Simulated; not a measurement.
# Sn (I4_1/amd, 2 atoms in the cell): cost and accuracy of phonon frequencies, part 2 of 2

Aim: how much do the phonons of Sn (I4_1/amd, 2 atoms in the cell) hang on the functional and the potentials, and what does each cost?

DFT PBEsol, scalar-relativistic, plane waves, PAW; PAW set soft_1 (the session's first sound run).

So far, highest optical mode at the zone centre (no LO-TO term) (cm⁻¹): step 4 (phonons at this level, cutoff 420 eV, level PBEsol, PAW …) 132; step 6 (LDA, PAW; PAW set soft_1, cell volume -2.7 %) 135; step 8 (PBE, PAW; PAW set soft_1, cell volume +5.7 %) 121; step 10 (PBE+D3(BJ), PAW; PAW set soft_1, cell volume +1.2 %) 134.

## 11. Relaxation at the next level, cutoff 500 eV, level r2SCAN, PAW; PAW set soft 1

The meta-GGA r2SCAN uses the kinetic energy density and often gives cells nearer experiment than a GGA. The cell is relaxed at this level first, starting from the base cell; the level goes from PBEsol, PAW; PAW set soft_1 to r2SCAN, PAW; PAW set soft_1, with a cutoff of 500 eV.

This step: DFT r2SCAN, scalar-relativistic, plane waves, PAW; PAW set soft_1.

File input.yaml:

```yaml
crystal:
  lattice:
    - [-2.9205793913, 2.9205793913, 1.5751889776]
    - [2.9205793913, -2.9205793913, 1.5751889776]
    - [2.9205793913, 2.9205793913, -1.5751889776]
  atoms:
    - { symbol: Sn, position: [0.75, 0.25, 0.5] }
    - { symbol: Sn, position: [0.0, 0.0, 0.0] }
kpoints:
  mp_grid: { grid: [16, 16, 16] }
hamiltonian:
  xc: r2scan
  pseudopotentials: { kind: paw, paw: { folder: soft_1 } }
scf:
  occupations: { method: methfessel_paxton, width: 0.2 }
output:
  forces: true
  stress: true
  eigenvalues: true
  write_density: true
  write_potential: true
  elf: true
  volumetric_format: npy
relax:
  adjacent_minimum: "off"
  f_tol: 0.001
  max_steps: 60
  cell: { stress_tol: 0.01 }
```

On the command line:

```console
dft run input.yaml --threads 4 --pin off --max-ram 16384MiB --backend cpu --events-out ev --progress --plain --runs-dir out
```

The job ended after 65 s (4 threads of Arm Neoverse V1, shared host; peak memory 0.85 GiB).

The steps of the relaxation:

```
step  energy less that of the first step (eV)  largest force component (eV/Å)  pressure (GPa)  volume (Å³)
   1                                   0.0000                          0.0000            1.52        53.74
   2                                  -0.0050                          0.0000           -0.69        55.92
   3                                  -0.0067                          0.0000           -0.04        55.22
   4                                  -0.0067                          0.0000            0.00        55.19
  5*                                  -0.0067                          0.0000            0.00        55.19
```

Relaxation steps marked * repeat the geometry before them on a plane-wave basis chosen anew for their cell, so energy and pressure can jump there.

The run keeps the 16 symmetry operations that it works with, so distortions that break them were not tested.

```
conventional cell, symmetrised  before  after  change
                         a (Å)   5.841  5.888  +0.8 %
                         b (Å)   5.841  5.888  +0.8 %
                         c (Å)   3.150  3.184  +1.1 %
              volume (Å³/atom)   26.87  27.59  +2.7 %
```

The relaxed structure:

```cif
data_structure
_symmetry_space_group_name_H-M 'P 1'
_symmetry_Int_Tables_number 1
_cell_length_a 4.4572
_cell_length_b 4.4572
_cell_length_c 4.4572
_cell_angle_alpha 97.329
_cell_angle_beta 97.329
_cell_angle_gamma 138.148
_cell_volume 55.19
loop_
_atom_site_label
_atom_site_type_symbol
_atom_site_fract_x
_atom_site_fract_y
_atom_site_fract_z
_atom_site_occupancy
Sn1 Sn 0.75000 0.25000 0.50000 1
Sn2 Sn 0.00000 0.00000 0.00000 1
```

The volume is 27.59 Å³/atom, +2.7 % against the base level.

The cell grew by 2.7 % in volume.

## 12. Phonons at this level, cutoff 500 eV, level r2SCAN, PAW; PAW set soft 1

input.yaml, the sections that differ from step 11:

```yaml
crystal:
  lattice:
    - [-2.9438638964, 2.9438638964, 1.5919381622]
    - [2.9438638964, -2.9438638964, 1.5919381622]
    - [2.9438638964, 2.9438638964, -1.5919381622]
  atoms:
    - { symbol: Sn, position: [0.75, 0.25, 0.5] }
    - { symbol: Sn, position: [0.0, 0.0, 0.0] }
output:
  eigenvalues: true
phonons:
  method: dfpt
# kpoints, hamiltonian, scf: as in step 11
# relax: removed
```

Wall time 7.1 min (4 threads); peak memory 4.6 GiB.

The highest optical mode at the zone centre (no LO-TO term) is 125.2 cm⁻¹, -6.9 cm⁻¹ against the base run, at a volume +2.7 % from the base. Acoustic zeros apart, the lowest mode solved is real, 48.9 cm⁻¹.

## 13. Comparing the runs

Times are for 4 threads of Arm Neoverse V1, shared host. The series side by side:

```
no.                            level  highest optical mode at the zone centre (no LO-TO term) (cm⁻¹)  volume per atom (Å³)  lowest optical zone-centre mode (cm⁻¹)     time  memory (GiB)
  1      PBEsol, PAW; PAW set soft_1                                                           132.1                 26.87                                   45.61     47 s           1.8
  2         LDA, PAW; PAW set soft_1                                                           134.5                 26.16                                   47.16     48 s           1.8
  3         PBE, PAW; PAW set soft_1                                                           121.1                 28.40                                   42.93     54 s           1.9
  4  PBE+D3(BJ), PAW; PAW set soft_1                                                           133.6                 27.19                                   45.34     51 s           1.9
  5      r2SCAN, PAW; PAW set soft_1                                                           125.2                 27.59                                   48.92  7.1 min           4.6
```

## 14. The ladder

All rungs together, with their cost.

Cost is the CPU time of the rung's last relaxation and its phonon run. Ladder, by row:

```
                          level  volume (Å³/atom)  gap on mesh (eV)  highest optical mode at Γ (cm⁻¹)  lowest solved mode, acoustic zeros apart (cm⁻¹)  highest frequency (cm⁻¹)  zero-point energy (eV/cell)  mean ε∞  core-minutes
    PBEsol, PAW; PAW set soft_1             26.87                 0                             132.1                                             45.6                         –                            –        –           4.4
       LDA, PAW; PAW set soft_1             26.16                 0                             134.5                                             47.2                         –                            –        –           4.5
       PBE, PAW; PAW set soft_1              28.4                 0                             121.1                                             42.9                         –                            –        –           5.1
PBE+D3(BJ), PAW; PAW set soft_1             27.19                 0                             133.6                                             45.3                         –                            –        –           4.8
    r2SCAN, PAW; PAW set soft_1             27.59                 0                             125.2                                             48.9                         –                            –        –          31.7
```

## 15. Summary of results

* highest optical mode at the zone centre (no LO-TO term), PBEsol, PAW; PAW set soft_1: 132 cm⁻¹
* highest optical mode at the zone centre (no LO-TO term), LDA, PAW; PAW set soft_1: 135 cm⁻¹
* highest optical mode at the zone centre (no LO-TO term), PBE, PAW; PAW set soft_1: 121 cm⁻¹
* highest optical mode at the zone centre (no LO-TO term), PBE+D3(BJ), PAW; PAW set soft_1: 134 cm⁻¹
* highest optical mode at the zone centre (no LO-TO term), r2SCAN, PAW; PAW set soft_1: 125 cm⁻¹

What this shows: No cheaper rung comes within 2 % of the dearest one (r2SCAN, PAW; PAW set soft_1, 125 cm⁻¹) in this frequency. Cost alone does not say which rung is right; that takes a measurement or a higher method. Across the rungs the highest optical mode at the zone centre (no LO-TO term) spans 121 cm⁻¹ (PBE, PAW; PAW set soft_1) to 135 cm⁻¹ (LDA, PAW; PAW set soft_1), a spread of 10.2 % of the base value, while the cell spans 26.16 (LDA, PAW; PAW set soft_1) to 28.40 Å³/atom (PBE, PAW; PAW set soft_1). The phonon runs cost from 2.9 min (PBEsol, PAW; PAW set soft_1) to 27 min (r2SCAN, PAW; PAW set soft_1) of CPU time. The lowest optical mode at Γ spans 43 cm⁻¹ (PBE, PAW; PAW set soft_1) to 49 cm⁻¹ (r2SCAN, PAW; PAW set soft_1). With no gap, or one that is small against the smearing, the frequencies hang on the k mesh and the smearing, most of all near Kohn anomalies. Spin-orbit coupling is left out, which can matter for the heavy elements here. The PAW files were made for PBE and serve the other functionals too. In the phonons the program treats the change of the C6 weights of the dispersion term with coordination only in part. These are harmonic frequencies at zero temperature: anharmonic shifts, linewidths and thermal expansion are left out.

[Logs are printed without paths, hosts, clocks, repeated set-up lines and the standing remarks that a program may print on its own settings, such as how far it seeks lower states.]

[Hosts, paths, dates, database ids (printed as entryN), source tags and the programs' standing remarks are cut or masked in the printed files.]
